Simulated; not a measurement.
## CeZn (Pm-3m): the cell at rest: cost of one run

DFT PBEsol, scalar-relativistic, plane waves, PAW. The cell holds 4 atoms.

input.yaml

```yaml
crystal:
  lattice:
    - [3.7, 0.0, 0.0]
    - [0.0, 3.7, 0.0]
    - [0.0, 0.0, 7.4]
  atoms:
    - { symbol: Ce, position: [0.5, 0.5, 0.25], spin: 0.78 }
    - { symbol: Ce, position: [0.5, 0.5, 0.75], spin: -0.78 }
    - { symbol: Zn, position: [0.0, 0.0, 0.0] }
    - { symbol: Zn, position: [0.0, 0.0, 0.5] }
kpoints:
  mp_grid: { grid: [12, 12, 6] }
hamiltonian:
  xc: pbesol
scf:
  occupations: { method: gaussian, width: 0.1 }
output:
  forces: true
  stress: true
  eigenvalues: true
  populations: true
magnetization:
  spin_polarized: true
relax:
  adjacent_minimum: "off"
  f_tol: 0.005
  max_steps: 80
  cell: { stress_tol: 0.05 }
```

On the command line:

```console
> dft run input.yaml --threads 4 --pin off --max-ram 14336MiB --backend cpu --events-out ev --progress --plain --runs-dir out
```

The cutoff in use is 420 eV. For reference, a run of the same kind (4 atoms, 112 k-points, 43 bands and 1,747 plane waves; 14 SCF cycles) took 11 s and 0.72 GiB on the same hardware.

In doubt: warnings of the run leave room for a lower electronic state (in some of the runs), so energies may not be the lowest and differences between runs may mislead; a part-filled 4f shell, where there is one, can sit in one of many states (in some of the runs), so energies may not be the lowest and differences between runs may mislead.

What time and memory should one allow on 4 threads of Intel Xeon Platinum 8559C (Emerald Rapids), shared host?

Symmetry cuts the 12×12×6 mesh from 864 to 112 points. The run has 112 k-points, 43 bands, 1,747 plane waves and two spins. Taking the work of a cycle as k-points × spins × bands × plane waves, that is 2 times the reference, or 22 s at the reference's 14 cycles. The run needed 122 SCF cycles over 8 ionic steps, which makes it about 3.2 min. One copy of the wavefunctions takes 0.25 GiB at 16 bytes a coefficient, against 0.13 GiB in the reference; grids, projectors and work arrays come on top. Measured: about 89 s, with a peak of 1 GiB. The run was quicker than this simple count says.

[Logs are printed without paths, hosts, clocks, repeated set-up lines and the standing remarks that a program may print on its own settings, such as how far it seeks lower states.]

[Hosts, paths, dates, database ids (printed as entryN), source tags and the programs' standing remarks are cut or masked in the printed files.]
